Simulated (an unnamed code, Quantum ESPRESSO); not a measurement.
**PrTe (Pm-3m): what goes wrong in a phonon run**

What do faulty inputs do to a phonon run on PrTe (Pm-3m)?

Calculated with Quantum ESPRESSO 7.5; DFT PBEsol, scalar-relativistic, plane waves, PseudoDojo norm-conserving, 4f in core pseudopotentials.

### 1. Starting point

The structure is cubic, space group Pm-3m (No. 221). Conventional cell: a = 3.839 Å, b = 3.839 Å, c = 3.839 Å, α = 90.00°, β = 90.00°, γ = 90.00°. Nearest to Pr lie 8 Te at 3.32 Å. Te has 8 Pr at 3.32 Å nearest. Farther neighbours and most contacts between anions are not listed.

### 2. Self-consistent run for the response

The response is built on this ground state, so it is converged far tighter than an energy would need. Occupations are smeared.

Contents of scf.in:

```
 &control
    calculation='scf',
    prefix='x',
    outdir='./tmp',
    pseudo_dir='./pseudo',
    tprnfor=.true.,
    tstress=.true.,
 /
 &system
    ibrav=0,
    nat=2,
    ntyp=2,
    ecutwfc=68.0,
    input_dft='pbesol',
    occupations='smearing',
    smearing='mv',
    degauss=0.02,
 /
 &electrons
    conv_thr=1.0d-12,
    mixing_beta=0.7,
    electron_maxstep=100,
 /
ATOMIC_SPECIES
 Pr    140.9077  Pr.upf
 Te    127.6000  Te.upf
CELL_PARAMETERS angstrom
     3.838944078    0.000000000    0.000000000
     0.000000000    3.838944078    0.000000000
     0.000000000    0.000000000    3.838944078
ATOMIC_POSITIONS crystal
 Pr     0.000000000   0.000000000   0.000000000
 Te     0.500000000   0.500000000   0.500000000
K_POINTS automatic
 8 8 8 0 0 0
```

Command:

```console
$ OMP_NUM_THREADS=1 mpirun -n 4 pw.x -nk 4 -in scf.in > scf.out
```

Output:

```text
[banners, grids, parts of the stress and lines that vanish by symmetry left out]
Program PWSCF v.7.5
     IMPORTANT: XC functional enforced from input :
     Exchange-correlation= PBESOL
                           (   1   4  10   8   0   0   0)
[...]
kinetic-energy cutoff     =      68.0000  Ry
     charge density cutoff     =     272.0000  Ry
     scf convergence threshold =      1.0E-12
[...]
Exchange-correlation= PBESOL
                           (   1   4  10   8   0   0   0)
[...]
48 Sym. Ops., with inversion, found
[...]
number of k points=    35  Marzari-Vanderbilt smearing, width (Ry)=  0.0200
[...]
End of self-consistent calculation
[...]
the Fermi energy is    13.2520 ev
!    total energy              =    -283.12038484 Ry
[...]
convergence has been achieved in   9 iterations
[...]
atom    1 type  1   force =     0.00000000    0.00000000    0.00000000
     atom    2 type  2   force =     0.00000000    0.00000000    0.00000000
     Total force =     0.000000     Total SCF correction =     0.000000
[...]
total   stress  (Ry/bohr**3)                   (kbar)     P=       -2.48
[...]
XML data file, charge density, pseudopotentials, collected wavefunctions

   JOB DONE.
```

Elapsed: 8.1 s, on 4 MPI ranks of Arm Neoverse V2, shared host.

Numbers from this step:

- volume per atom: 28.29 Å³
- pressure: -0.248 GPa
- gap on the k-mesh: 0 eV

The cell stands at -0.25 GPa, close enough for stiff modes, while soft ones can move.

### 3. Linear response at Γ

At q = 0 one unit cell holds all displacements; symmetry groups them into irreducible representations that are solved one by one. With smeared occupations no response to a homogeneous field can be asked.

Contents of ph.in:

```
phonons
 &inputph
    prefix='x',
    outdir='./tmp',
    fildyn='g.dyn',
    tr2_ph=1.0d-18,
    alpha_mix(1)=0.4,
    nmix_ph=8,
 /
0.000000000 0.000000000 0.000000000
```

Command:

```console
$ OMP_NUM_THREADS=1 mpirun -n 4 ph.x -nk 4 -in ph.in > ph.out
```

Output:

```text
[banners, grids, parts of the stress and lines that vanish by symmetry left out]
[banner, memory and clock lines left out]
Program PHONON v.7.5

     ./tmp/x.save/

     IMPORTANT: XC functional enforced from input :
     Exchange-correlation= PBESOL
                           (   1   4  10   8   0   0   0)
     Any further DFT definition will be discarded
     Please, verify this is what you really want

     G-vector sticks info

     Reading collected, re-writing distributed wavefunctions in ./tmp/

     Number and degeneracy of irreps per q-point
       N         xq(1)         xq(2)         xq(3)   N irreps
       1   0.000000000   0.000000000   0.000000000       2
        3   3

     Calculation of q =    0.0000000   0.0000000   0.0000000

     phonons

     bravais-lattice index     =            0
     lattice parameter (alat)  =       7.2546  a.u.
     unit-cell volume          =     381.7965 (a.u.)^3
     number of atoms/cell      =            2
     number of atomic types    =            2
     kinetic-energy cut-off    =      68.0000  Ry
     charge density cut-off    =     272.0000  Ry
     convergence threshold     =      1.0E-18
     beta                      =       0.4000
     number of iterations used =            8
     Exchange-correlation= PBESOL
                           (   1   4  10   8   0   0   0)

     celldm(1)=    7.25455  celldm(2)=    0.00000  celldm(3)=    0.00000
     celldm(4)=    0.00000  celldm(5)=    0.00000  celldm(6)=    0.00000

     crystal axes: (cart. coord. in units of alat)
               a(1) = (  1.0000  0.0000  0.0000 )
               a(2) = (  0.0000  1.0000  0.0000 )
               a(3) = (  0.0000  0.0000  1.0000 )

     reciprocal axes: (cart. coord. in units 2 pi/alat)
               b(1) = (  1.0000  0.0000  0.0000 )
               b(2) = (  0.0000  1.0000  0.0000 )
               b(3) = (  0.0000  0.0000  1.0000 )

     Atoms inside the unit cell:

     Cartesian axes

     site n.  atom      mass           positions (alat units)
        1  Pr    140.9077   tau(    1) = (    0.00000    0.00000    0.00000  )
        2  Te    127.6000   tau(    2) = (    0.50000    0.50000    0.50000  )

     Computing dynamical matrix for
                    q = (   0.0000000   0.0000000   0.0000000 )

     49 Sym.Ops. (with q -> -q+G )

     G cutoff =  362.6022  (  28887 G-vectors)     FFT grid: ( 40, 40, 40)

     number of k points=    35  Marzari-Vanderbilt smearing, width (Ry)=  0.0200
                       cart. coord. in units 2pi/alat
        k(    1) = (   0.0000000   0.0000000   0.0000000), wk =   0.0039062
        k(    2) = (   0.0000000   0.0000000   0.1250000), wk =   0.0234375
        k(    3) = (   0.0000000   0.0000000   0.2500000), wk =   0.0234375
        [... further k-points left out ...]

     PseudoPot. # 1 for Pr read from file:
     ./pseudo/Pr.upf
     Pseudo is Norm-conserving + core correction, Zval = 11.0
     Using radial grid of 1772 points,  7 beta functions with:
                l(1) =   0
                l(2) =   0
                l(3) =   1
                l(4) =   1
                l(5) =   2
                l(6) =   2
                l(7) =   3

     PseudoPot. # 2 for Te read from file:
     ./pseudo/Te.upf
     Pseudo is Norm-conserving + core correction, Zval = 16.0
     Using radial grid of 1294 points,  6 beta functions with:
                l(1) =   0
                l(2) =   0
                l(3) =   1
                l(4) =   1
                l(5) =   2
                l(6) =   2

     Mode symmetry, O_h (m-3m)  point group:

     Atomic displacements:
     There are    2 irreducible representations

     Representation     1      3 modes -  To be done

     Representation     2      3 modes -  To be done

     Alpha used in Ewald sum =   2.6000

     Representation #   1 modes #   1   2   3

     Self-consistent Calculation
      thresh= 1.000E-02 alpha_mix =  0.400 |ddv_scf|^2 =  4.807E-06
      thresh= 2.192E-04 alpha_mix =  0.400 |ddv_scf|^2 =  5.899E-08
      thresh= 2.429E-05 alpha_mix =  0.400 |ddv_scf|^2 =  4.392E-09
      thresh= 6.628E-06 alpha_mix =  0.400 |ddv_scf|^2 =  3.681E-10
      thresh= 1.919E-06 alpha_mix =  0.400 |ddv_scf|^2 =  4.304E-12
      thresh= 2.075E-07 alpha_mix =  0.400 |ddv_scf|^2 =  2.837E-13
      thresh= 5.326E-08 alpha_mix =  0.400 |ddv_scf|^2 =  6.977E-15
      thresh= 8.353E-09 alpha_mix =  0.400 |ddv_scf|^2 =  2.490E-17
      thresh= 4.990E-10 alpha_mix =  0.400 |ddv_scf|^2 =  4.400E-18
      thresh= 2.098E-10 alpha_mix =  0.400 |ddv_scf|^2 =  1.686E-19

     End of self-consistent calculation

     Convergence has been achieved

     Representation #   2 modes #   4   5   6

     Self-consistent Calculation
      thresh= 1.000E-02 alpha_mix =  0.400 |ddv_scf|^2 =  6.372E-07
      thresh= 7.982E-05 alpha_mix =  0.400 |ddv_scf|^2 =  2.114E-08
      thresh= 1.454E-05 alpha_mix =  0.400 |ddv_scf|^2 =  1.412E-09
      thresh= 3.758E-06 alpha_mix =  0.400 |ddv_scf|^2 =  1.019E-10
      thresh= 1.009E-06 alpha_mix =  0.400 |ddv_scf|^2 =  7.435E-13
      thresh= 8.623E-08 alpha_mix =  0.400 |ddv_scf|^2 =  3.704E-14
      thresh= 1.924E-08 alpha_mix =  0.400 |ddv_scf|^2 =  2.596E-15
      thresh= 5.095E-09 alpha_mix =  0.400 |ddv_scf|^2 =  5.331E-17
      thresh= 7.301E-10 alpha_mix =  0.400 |ddv_scf|^2 =  2.341E-18
      thresh= 1.530E-10 alpha_mix =  0.400 |ddv_scf|^2 =  7.085E-20

     End of self-consistent calculation

     Convergence has been achieved

     Number of q in the star =    1
     List of q in the star:
          1   0.000000000   0.000000000   0.000000000

     Diagonalizing the dynamical matrix

     q = (    0.000000000   0.000000000   0.000000000 )

 **************************************************************************
     freq (    1) =      -0.244192 [THz] =      -8.145382 [cm-1]
     freq (    2) =      -0.244192 [THz] =      -8.145382 [cm-1]
     freq (    3) =      -0.244192 [THz] =      -8.145382 [cm-1]
     freq (    4) =       3.389214 [THz] =     113.052001 [cm-1]
     freq (    5) =       3.389214 [THz] =     113.052001 [cm-1]
     freq (    6) =       3.389214 [THz] =     113.052001 [cm-1]
 **************************************************************************

     Mode symmetry, O_h (m-3m)  point group:

     freq (   1-   3) =         -8.1  [cm-1]   --> T_1u G_15  G_4- I
     freq (   4-   6) =        113.1  [cm-1]   --> T_1u G_15  G_4- I
```

It took 2 min on 4 MPI ranks.

This step gave:

| Quantity | Value |
| --- | --- |
| largest acoustic frequency at the zone centre before the sum rule | -8.15 cm⁻¹ |
| highest optical zone-centre mode (no LO-TO term) | 113.0 cm⁻¹ |
| lowest optical zone-centre mode | 113.0 cm⁻¹ |

Optical modes; normalised displacements of the dynamical-matrix file. The modes at Γ (shares of kinetic energy by element, %):

| mode | frequency (cm⁻¹) | symmetry | Pr % | Te % |
| --- | --- | --- | --- | --- |
| 1 | 113.1 | T1u | 48 | 52 |
| 2 | 113.1 | T1u | 48 | 52 |
| 3 | 113.1 | T1u | 48 | 52 |

Displacements in mode 1 (113.1 cm⁻¹), the largest set to 1:
```
Pr1  0.76 -0.91  0.17
Te2 -0.83  1.00 -0.19
```

The acoustic modes at Γ come out as far as 8.2 cm⁻¹ from zero, where they should vanish, a small numerical error.

### 4. Self-consistent run for the response: a cutoff far too low

scf.in, as its differences from that of step 2:

```diff
@@ -12,3 +12,3 @@
     ntyp=2,
-    ecutwfc=68.0,
+    ecutwfc=6.0,
     input_dft='pbesol',
@@ -19,5 +19,5 @@
  &electrons
-    conv_thr=1.0d-12,
+    conv_thr=1.0d-10,
     mixing_beta=0.7,
-    electron_maxstep=100,
+    electron_maxstep=60,
  /
```

Command:

```console
$ OMP_NUM_THREADS=1 mpirun -n 4 pw.x -nk 4 -in scf.in > scf.out
```

Output:

```text
[banners, grids, parts of the stress and lines that vanish by symmetry left out]
[banner, memory and clock lines left out]
Program PWSCF v.7.5

[...]
Exchange-correlation= PBESOL
                           (   1   4  10   8   0   0   0)
[...]
kinetic-energy cutoff     =       6.0000  Ry
     charge density cutoff     =      24.0000  Ry
     scf convergence threshold =      1.0E-10
[...]
Exchange-correlation= PBESOL
                           (   1   4  10   8   0   0   0)
[...]
48 Sym. Ops., with inversion, found
[...]
number of k points=    35  Marzari-Vanderbilt smearing, width (Ry)=  0.0200
[...]
End of self-consistent calculation
[...]
the Fermi energy is    16.2482 ev
!    total energy              =    -229.46935204 Ry
[...]
convergence has been achieved in  11 iterations
[...]
atom    1 type  1   force =     0.00000000    0.00000000    0.00000000
     atom    2 type  2   force =     0.00000000    0.00000000    0.00000000
     Total force =     0.000000     Total SCF correction =     0.000000
[...]
total   stress  (Ry/bohr**3)                   (kbar)     P=    -4244.62
[...]
XML data file, charge density, pseudopotentials, collected wavefunctions
```

Wall time 0.91 s (4 MPI ranks); 3.3 s of CPU time.

The run ended normally, but on settings that are not sound.

The fault: a cutoff far too low; the pressure is -424.5 GPa against -0.248 GPa in the sound run.

The basis can't describe the potentials; the cutoff belongs at or above the value recommended for the files.

### 5. Linear response at Γ: a cutoff far too low

The response is run on the faulty ground state of the step before.

It starts from a fresh copy of the ground state of step 4.

Contents of ph.in:

```
phonons
 &inputph
    prefix='x',
    outdir='./tmp',
    fildyn='b.dyn',
    tr2_ph=1.0d-18,
    alpha_mix(1)=0.4,
    nmix_ph=8,
    niter_ph=50,
 /
0.000000000 0.000000000 0.000000000
```

Command:

```console
$ OMP_NUM_THREADS=1 mpirun -n 4 ph.x -nk 4 -in ph.in > ph.out
```

Output:

```text
[banners, grids, parts of the stress and lines that vanish by symmetry left out]
[banner, memory and clock lines left out]
Program PHONON v.7.5

     ./tmp/x.save/

     IMPORTANT: XC functional enforced from input :
     Exchange-correlation= PBESOL
                           (   1   4  10   8   0   0   0)
     Any further DFT definition will be discarded
     Please, verify this is what you really want

     G-vector sticks info

     Check: negative core charge=   -0.011280
     Reading collected, re-writing distributed wavefunctions in ./tmp/

     Number and degeneracy of irreps per q-point
       N         xq(1)         xq(2)         xq(3)   N irreps
       1   0.000000000   0.000000000   0.000000000       2
        3   3

     Calculation of q =    0.0000000   0.0000000   0.0000000

     phonons

     bravais-lattice index     =            0
     lattice parameter (alat)  =       7.2546  a.u.
     unit-cell volume          =     381.7965 (a.u.)^3
     number of atoms/cell      =            2
     number of atomic types    =            2
     kinetic-energy cut-off    =       6.0000  Ry
     charge density cut-off    =      24.0000  Ry
     convergence threshold     =      1.0E-18
     beta                      =       0.4000
     number of iterations used =            8
     Exchange-correlation= PBESOL
                           (   1   4  10   8   0   0   0)

     celldm(1)=    7.25455  celldm(2)=    0.00000  celldm(3)=    0.00000
     celldm(4)=    0.00000  celldm(5)=    0.00000  celldm(6)=    0.00000

     crystal axes: (cart. coord. in units of alat)
               a(1) = (  1.0000  0.0000  0.0000 )
               a(2) = (  0.0000  1.0000  0.0000 )
               a(3) = (  0.0000  0.0000  1.0000 )

     reciprocal axes: (cart. coord. in units 2 pi/alat)
               b(1) = (  1.0000  0.0000  0.0000 )
               b(2) = (  0.0000  1.0000  0.0000 )
               b(3) = (  0.0000  0.0000  1.0000 )

     Atoms inside the unit cell:

     Cartesian axes

     site n.  atom      mass           positions (alat units)
        1  Pr    140.9077   tau(    1) = (    0.00000    0.00000    0.00000  )
        2  Te    127.6000   tau(    2) = (    0.50000    0.50000    0.50000  )

     Computing dynamical matrix for
                    q = (   0.0000000   0.0000000   0.0000000 )

     49 Sym.Ops. (with q -> -q+G )

     G cutoff =   31.9943  (    739 G-vectors)     FFT grid: ( 12, 12, 12)

     number of k points=    35  Marzari-Vanderbilt smearing, width (Ry)=  0.0200
                       cart. coord. in units 2pi/alat
        k(    1) = (   0.0000000   0.0000000   0.0000000), wk =   0.0039062
        k(    2) = (   0.0000000   0.0000000   0.1250000), wk =   0.0234375
        k(    3) = (   0.0000000   0.0000000   0.2500000), wk =   0.0234375
        [... further k-points left out ...]

     PseudoPot. # 1 for Pr read from file:
     ./pseudo/Pr.upf
     Pseudo is Norm-conserving + core correction, Zval = 11.0
     Using radial grid of 1772 points,  7 beta functions with:
                l(1) =   0
                l(2) =   0
                l(3) =   1
                l(4) =   1
                l(5) =   2
                l(6) =   2
                l(7) =   3

     PseudoPot. # 2 for Te read from file:
     ./pseudo/Te.upf
     Pseudo is Norm-conserving + core correction, Zval = 16.0
     Using radial grid of 1294 points,  6 beta functions with:
                l(1) =   0
                l(2) =   0
                l(3) =   1
                l(4) =   1
                l(5) =   2
                l(6) =   2

     Mode symmetry, O_h (m-3m)  point group:

     Atomic displacements:
     There are    2 irreducible representations

     Representation     1      3 modes -  To be done

     Representation     2      3 modes -  To be done

     Alpha used in Ewald sum =   0.2000

     Representation #   1 modes #   1   2   3

     Self-consistent Calculation
      thresh= 1.000E-02 alpha_mix =  0.400 |ddv_scf|^2 =  6.712E-05
      thresh= 8.193E-04 alpha_mix =  0.400 |ddv_scf|^2 =  5.099E-06
      thresh= 2.258E-04 alpha_mix =  0.400 |ddv_scf|^2 =  8.397E-07
      thresh= 9.164E-05 alpha_mix =  0.400 |ddv_scf|^2 =  1.643E-08
      thresh= 1.282E-05 alpha_mix =  0.400 |ddv_scf|^2 =  1.709E-10
      thresh= 1.307E-06 alpha_mix =  0.400 |ddv_scf|^2 =  3.237E-11
      thresh= 5.689E-07 alpha_mix =  0.400 |ddv_scf|^2 =  1.015E-13
      thresh= 3.185E-08 alpha_mix =  0.400 |ddv_scf|^2 =  1.762E-15
      thresh= 4.198E-09 alpha_mix =  0.400 |ddv_scf|^2 =  4.069E-16
      thresh= 2.017E-09 alpha_mix =  0.400 |ddv_scf|^2 =  5.031E-19

     End of self-consistent calculation

     Convergence has been achieved

     Representation #   2 modes #   4   5   6

     Self-consistent Calculation
      thresh= 1.000E-02 alpha_mix =  0.400 |ddv_scf|^2 =  2.134E-05
      thresh= 4.619E-04 alpha_mix =  0.400 |ddv_scf|^2 =  1.121E-06
      thresh= 1.059E-04 alpha_mix =  0.400 |ddv_scf|^2 =  3.977E-08
      thresh= 1.994E-05 alpha_mix =  0.400 |ddv_scf|^2 =  2.098E-09
      thresh= 4.580E-06 alpha_mix =  0.400 |ddv_scf|^2 =  3.233E-11
      thresh= 5.686E-07 alpha_mix =  0.400 |ddv_scf|^2 =  6.069E-12
      thresh= 2.464E-07 alpha_mix =  0.400 |ddv_scf|^2 =  2.185E-14
      thresh= 1.478E-08 alpha_mix =  0.400 |ddv_scf|^2 =  2.395E-16
      thresh= 1.547E-09 alpha_mix =  0.400 |ddv_scf|^2 =  3.755E-17
      thresh= 6.128E-10 alpha_mix =  0.400 |ddv_scf|^2 =  1.038E-19

     End of self-consistent calculation

     Convergence has been achieved

     Number of q in the star =    1
     List of q in the star:
          1   0.000000000   0.000000000   0.000000000

     Diagonalizing the dynamical matrix

     q = (    0.000000000   0.000000000   0.000000000 )

 **************************************************************************
     freq (    1) =       6.316037 [THz] =     210.680327 [cm-1]
     freq (    2) =       6.316037 [THz] =     210.680327 [cm-1]
     freq (    3) =       6.316037 [THz] =     210.680327 [cm-1]
     freq (    4) =      10.172912 [THz] =     339.331833 [cm-1]
     freq (    5) =      10.172912 [THz] =     339.331833 [cm-1]
     freq (    6) =      10.172912 [THz] =     339.331833 [cm-1]
 **************************************************************************

     Mode symmetry, O_h (m-3m)  point group:

     freq (   1-   3) =        210.7  [cm-1]   --> T_1u G_15  G_4- I
     freq (   4-   6) =        339.3  [cm-1]   --> T_1u G_15  G_4- I
```

The job ended after 2.1 s (4 MPI ranks).

The run ended normally, but on settings that are not sound.

The fault: a cutoff far too low; the modes run from 211 to 339 cm⁻¹, where the sound run has -8 to 113 cm⁻¹.

The basis can't describe the potentials; the cutoff belongs at or above the value recommended for the files.

### 6. Outcome

```
A cutoff far too low (pw.x) : ran to the end; the pressure is -424.5 GPa against -0.248 GPa in the sound run
A cutoff far too low (ph.x) : ran to the end; the modes run from 211 to 339 cm⁻¹, where the sound run has -8 to 113 cm⁻¹
```

It runs on without an error for a cutoff far too low; there the results, not the exit status, have to be read.

[Host names and launcher messages were left out of these logs when they were recorded.]

[Logs are printed without paths, hosts, clocks, repeated set-up lines and the standing remarks that a program may print on its own settings, such as how far it seeks lower states.]

[Hosts, paths, dates, database ids (printed as entryN), source tags and the programs' standing remarks are cut or masked in the printed files.]
